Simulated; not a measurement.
Records of electronic-structure calculations.

```
! title: Be (hcp) as a reference phase
! method: plane-wave PAW DFT, PBE; relaxation of a reference phase for chemical potentials; PAW set soft_1
! program: unnamed code
! settings: cutoff 420 eV, 19×19×11 k-mesh, smearing width 0.05 eV, PAW set soft 1
! cost: 1 run, 6.4 s in all on 2 threads of Arm Neoverse V2, shared host (the runs of this entry)
! volume per atom, start and end: 8.11 and 7.90 Å³
! cell vectors at the end, lengths: 2.262, 2.262, 3.566 Å
CELL_PARAMETERS angstrom
2.26219 0.00000 0.00000
-1.13109 1.95911 0.00000
0.00000 0.00000 3.56649
ATOMIC_POSITIONS crystal
Be 0.33333 0.66667 0.25000
Be 0.66667 0.33333 0.75000
```

[Logs are printed without paths, hosts, clocks, repeated set-up lines and the standing remarks that a program may print on its own settings, such as how far it seeks lower states.]

[Hosts, paths, dates, database ids (printed as entryN), source tags and the programs' standing remarks are cut or masked in the printed files.]
